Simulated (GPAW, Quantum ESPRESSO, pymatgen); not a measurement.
# How much do settings move the PBEsol cell of YPt3?, part 2 of 2

A determination of YPt3 (Journal of the Less-Common Metals 23 271 1971; from the Crystallography Open Database) has the symmetry Pm-3m by its coordinates and, in the standard setting, a = 4.0761 Å; the temperature isn't stated. Of 1 other database entry left by a screen for date, conditions and known doubts (one for each paper, copies merged, outliers from papers on other subjects dropped), 1 agrees within 0.3 % on the edges; its volume differs by -0.5 %. The runs start from another database entry of the same phase, one of these (a = 4.0690 Å). The calculations give a static lattice, without the thermal and zero-point expansion that the measured cell holds, so a cell somewhat smaller than measured can be the better one. The base settings aren't converged: a higher cutoff moves the PBEsol volume by +0.3 %. Before PBEsol is judged against this, how far do numerical settings move its result?

Plane-wave DFT relaxations.

So far. Step 3 (PBEsol, k-mesh 4×4×4): PBEsol, k-mesh 4×4×4: volume error -1.5 %, against -1.4 % for PBEsol; the edges move by 0.02 % at most. Step 4 (PBEsol, cutoff 735 eV): PBEsol, cutoff 735 eV: volume error -1.1 %, against -1.4 % for PBEsol; the edges move by 0.10 % at most.

## Step 5: PBEsol, cutoff 408 eV

Level of this step: DFT, PBEsol, plane waves, GBRV 1.5 ultrasoft potentials, scalar-relativistic, no spin, cell and ions relaxed at zero pressure, no thermal or zero-point expansion (Quantum ESPRESSO).

This run takes the base input with another plane-wave cutoff, for wavefunctions and density alike. Stress converges more slowly with the basis than energy does, so cells feel a low cutoff first.

Input file pw.in:

```
&control
  calculation = 'vc-relax'
  pseudo_dir = './'
  outdir = './tmp'
  disk_io = 'none'
  tstress = .true.
  tprnfor = .true.
  forc_conv_thr = 3.89e-04
  etot_conv_thr = 1.0e-4
  nstep = 60
/
&system
  ibrav = 0
  nat = 4
  ntyp = 2
  ecutwfc = 30
  ecutrho = 180
  occupations = 'smearing'
  smearing = 'fd'
  degauss = 0.00367
/
&electrons
  conv_thr = 2.0e-08
  mixing_beta = 0.4
  electron_maxstep = 120
/
&ions
/
&cell
  press_conv_thr = 0.15
/
ATOMIC_SPECIES
  Y 88.906 y_pbesol_v1.4.uspp.F.UPF
  Pt 195.084 pt_pbesol_v1.4.uspp.F.UPF
CELL_PARAMETERS angstrom
  4.06900000 0.00000000 0.00000000
  0.00000000 4.06900000 0.00000000
  0.00000000 0.00000000 4.06900000
ATOMIC_POSITIONS crystal
  Y 0.00000000 0.00000000 0.00000000
  Pt 0.00000000 0.50000000 0.50000000
  Pt 0.50000000 0.00000000 0.50000000
  Pt 0.50000000 0.50000000 0.00000000
K_POINTS automatic
  8 8 8 0 0 0
```

Launch:

```
$ OMP_NUM_THREADS=1 mpirun -n 4 pw.x -nk 4 -in pw.in > pw.x.log
```

The program printed:

```text
[banner, memory and clock lines left out]
Program PWSCF v.7.5 starts

          URL

     Message from routine setup:
     using ibrav=0 with symmetry is DISCOURAGED, use correct ibrav instead

     G-vector sticks info

     bravais-lattice index     =            0
     lattice parameter (alat)  =       7.6893  a.u.
     unit-cell volume          =     454.6317 (a.u.)^3
     number of atoms/cell      =            4
[...]
Computing stress (Cartesian axis) and pressure

     negative rho (up, down):  5.319E-01 0.000E+00
          total   stress  (Ry/bohr**3)                   (kbar)     P=       -7.10
[...]
0.00000000  -0.00004828   0.00000000            0.00       -7.10        0.00
   0.00000000   0.00000000  -0.00004828            0.00        0.00       -7.10

     Message from routine punch:
     Nothing written, as per user request (disk_io='none')

     [... timings left out ...]
[key lines of the parts left out:]
!    total energy              =    -724.59461840 Ry
the Fermi energy is    19.8108 ev
convergence has been achieved in  13 iterations
```

The job ended after 40 s (4 MPI ranks of Arm Neoverse V1, shared host; peak memory 0.3 GiB).

Conventional cell: a = 4.0455 Å (-0.75 %); volume 16.552 Å³ an atom.

The last calculation, on a fresh basis, leaves -0.71 GPa. That residue limits the comparison, and a cutoff test may show a larger error.

PBEsol, cutoff 408 eV: volume error -2.2 %, against -1.4 % for PBEsol; the edges move by 0.27 % at most.

## Step 6: PBEsol, k-mesh 10×10×10

This run takes the base input with another k-mesh, to see whether the cell has converged in Brillouin-zone sampling.

pw.in: that of step 5 with these lines changed.

```diff
@@ -15,4 +15,4 @@
   ntyp = 2
-  ecutwfc = 30
-  ecutrho = 180
+  ecutwfc = 40
+  ecutrho = 240
   occupations = 'smearing'
@@ -44,2 +44,2 @@
 K_POINTS automatic
-  8 8 8 0 0 0
+  10 10 10 0 0 0
```

The program printed:

```text
[banner, memory and clock lines left out]
Program PWSCF v.7.5 starts

          URL

     Message from routine setup:
     using ibrav=0 with symmetry is DISCOURAGED, use correct ibrav instead

     G-vector sticks info

     bravais-lattice index     =            0
     lattice parameter (alat)  =       7.6893  a.u.
     unit-cell volume          =     454.6317 (a.u.)^3
     number of atoms/cell      =            4
[...]
Computing stress (Cartesian axis) and pressure

     negative rho (up, down):  5.010E-01 0.000E+00
          total   stress  (Ry/bohr**3)                   (kbar)     P=       -0.19
[...]
0.00000000  -0.00000128   0.00000000            0.00       -0.19        0.00
   0.00000000   0.00000000  -0.00000128            0.00        0.00       -0.19

     Message from routine punch:
     Nothing written, as per user request (disk_io='none')

     [... timings left out ...]
[key lines of the parts left out:]
!    total energy              =    -724.60522934 Ry
the Fermi energy is    19.6063 ev
convergence has been achieved in  13 iterations
```

It took 53 s on 4 MPI ranks; peak memory 0.39 GiB; 3.5 min of CPU time.

Conventional cell: a = 4.0547 Å (-0.53 %); volume 16.665 Å³ an atom.

PBEsol, k-mesh 10×10×10: volume error -1.6 %, against -1.4 % for PBEsol; the edges move by 0.04 % at most.

## Step 7: PBEsol (QE, PseudoDojo)

Quantum ESPRESSO runs PBEsol again with another set of potentials, PseudoDojo 0.4.1 norm-conserving, and a cutoff of 1143 eV that wasn't tested.

pw.in: that of step 6 with these lines changed.

```diff
@@ -15,4 +15,4 @@
   ntyp = 2
-  ecutwfc = 40
-  ecutrho = 240
+  ecutwfc = 84
+  ecutrho = 336
   occupations = 'smearing'
@@ -32,4 +32,4 @@
 ATOMIC_SPECIES
-  Y 88.906 y_pbesol_v1.4.uspp.F.UPF
-  Pt 195.084 pt_pbesol_v1.4.uspp.F.UPF
+  Y 88.906 Y.upf
+  Pt 195.084 Pt.upf
 CELL_PARAMETERS angstrom
@@ -44,2 +44,2 @@
 K_POINTS automatic
-  10 10 10 0 0 0
+  8 8 8 0 0 0
```

The program printed:

```text
[banner, memory and clock lines left out]
Program PWSCF v.7.5 starts

          URL

     Message from routine setup:
     using ibrav=0 with symmetry is DISCOURAGED, use correct ibrav instead

     G-vector sticks info

     bravais-lattice index     =            0
     lattice parameter (alat)  =       7.6893  a.u.
     unit-cell volume          =     454.6317 (a.u.)^3
     number of atoms/cell      =            4
[...]
Total force =     0.000000     Total SCF correction =     0.000000

     Computing stress (Cartesian axis) and pressure

          total   stress  (Ry/bohr**3)                   (kbar)     P=        0.00
[...]
0.00000000   0.00000001   0.00000000            0.00        0.00        0.00
   0.00000000   0.00000000   0.00000001            0.00        0.00        0.00

     Message from routine punch:
     Nothing written, as per user request (disk_io='none')

     [... timings left out ...]
[key lines of the parts left out:]
!    total energy              =    -865.19182322 Ry
the Fermi energy is    20.1635 ev
convergence has been achieved in  11 iterations
```

It took 2.3 min on 4 MPI ranks; peak memory 0.48 GiB; 9.1 min of CPU time.

Conventional cell: a = 4.0627 Å (-0.33 %); volume 16.764 Å³ an atom.

PBEsol (QE, PseudoDojo): volume error -1.0 %, against -1.4 % for PBEsol; the edges move by 0.16 % at most.

## Step 8: Side by side

| run | Δa (%) | ΔV (%) | wall time |
| --- | --- | --- | --- |
| PBEsol | -0.48 | -1.4 | 37 s |
| PBEsol, k-mesh 4×4×4 | -0.51 | -1.5 | 18 s |
| PBEsol, cutoff 735 eV | -0.38 | -1.1 | 80 s |
| PBEsol, cutoff 408 eV | -0.75 | -2.2 | 40 s |
| PBEsol, k-mesh 10×10×10 | -0.53 | -1.6 | 53 s |
| PBEsol (QE, PseudoDojo) | -0.33 | -1.0 | 2.3 min |

Quantum ESPRESSO times are on 4 MPI ranks of Arm Neoverse V1, shared host.

## Step 9: Summary of results

```
measured volume                  : 16.931 Å³ an atom
PBEsol, base settings            : 16.686 Å³ an atom (-1.4 %)
range over the runs of the table : -2.2 to -1.0 %
```

In words: Among the runs of the table, settings and potentials move the PBEsol volume by 0.8 points at most (PBEsol, cutoff 408 eV) and single edges by 0.27 %, against a volume error of -1.4 % in the base run. A denser mesh and a higher cutoff move no edge by more than 0.11 %, so the base run isn't converged beyond that, and a plateau wasn't shown. With other potentials the volume differs by +0.5 points (PBEsol (QE, PseudoDojo)); against the run at the higher cutoff the differences are +0.2 points. Thermal and zero-point motion add to the measured volume, from a few tenths of a percent in stiff or open networks to a few percent in soft salts, soft metals and crystals of the lightest elements. A static lattice lacks it, so the fair target lies below the measured volume, by an amount that wasn't calculated. The other entries differ from the reference by up to 0.5 % in volume. No run shown here has spin-orbit coupling, which can matter for elements this heavy. The series held 10 more runs that this account leaves out, of which 2 used unsound settings on purpose. Their results may lie outside the ranges given here.

[Logs are printed without paths, hosts, clocks, repeated set-up lines and the standing remarks that a program may print on its own settings, such as how far it seeks lower states.]

[Hosts, paths, dates, database ids (printed as entryN), source tags and the programs' standing remarks are cut or masked in the printed files.]

[Quantum ESPRESSO's closing line is left out.]
